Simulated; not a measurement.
## GaP (F-43m): in-plane stress against strain, fitted and tested on a withheld row

System: GaP (F-43m), 1 P and 1 Ga in the cell. From the study “GaP (F-43m): modes against biaxial strain in the (001) plane”.

Method: DFT PBE, scalar-relativistic, plane waves, PAW; PAW set soft_1. Settings shared by all rows: cutoff 420 eV. Only the zone centre was solved, so an instability at another wavevector cannot show here.

Stress is positive in compression; energies are extrapolated to zero smearing, and E0 is that at rest; the axis is the normal of the plane; the edges not held and the atoms are relaxed in each cell.

Computed values, one withheld:

| strain (%) | in-plane stress (GPa) |
| --- | --- |
| -4 | 6.14 |
| -3 | 4.45 |
| -2 | ? |
| -1 | 1.39 |
| 0 | 0.01 |
| 1 | -1.29 |
| 2 | -2.49 |
| 3 | -3.61 |
| 4 | -4.66 |

**Question.** Choose a law, fit it, and give the withheld in-plane stress (strain = -2 %).

**Law.** Hooke's law makes the stress proportional to the strain at first, and higher-order elasticity bends the line, so a cubic is fitted; stress is positive in compression. In symbols, σ = c0 + c1 x + c2 x² + c3 x³, x in %, with in-plane stress in GPa.

**Fit.** Least squares on 8 rows gives c0 = 0.0063727, c1 = -1.3365, c2 = 0.04587 and c3 = -8.2994e-4.

| strain (%) | computed | fit | computed − fit |
| --- | --- | --- | --- |
| -4 | 6.14 | 6.139 | 0.001 |
| -3 | 4.45 | 4.451 | -0.001 |
| -1 | 1.39 | 1.390 | 0.000 |
| 0 | 0.01 | 0.006 | 0.004 |
| 1 | -1.29 | -1.285 | -0.005 |
| 2 | -2.49 | -2.490 | 0.000 |
| 3 | -3.61 | -3.613 | 0.003 |
| 4 | -4.66 | -4.659 | -0.001 |

The slope at zero strain gives a biaxial modulus of −100 c1 = 134 GPa in the (001) plane.

**Prediction.** At strain = -2 % the law predicts 2.869 GPa. The computed value is 2.87 GPa, within one unit of its last digit of the prediction. The row lies between fitted rows, so this is an interpolation. The miss is of the size of the rounding of the printed values.

Wall times in the study that this comes from, which may hold more runs than are used here (PBE, GaP, 2 atoms, cutoff 420 eV), all on 4 threads of Arm Neoverse V1, shared host:

| run | k-mesh | runs | wall time |
| --- | --- | --- | --- |
| cell relaxation | 8×8×8 | 1 | 2.6 s |
| cell relaxation | 12×12×12 | 9 | 2.9 to 12 s each |
| DFPT phonons | 12×12×12 | 9 | 34 s to 2.2 min each |

[Hosts, paths, dates, database ids (printed as entryN), source tags and the programs' standing remarks are cut or masked in the printed files.]
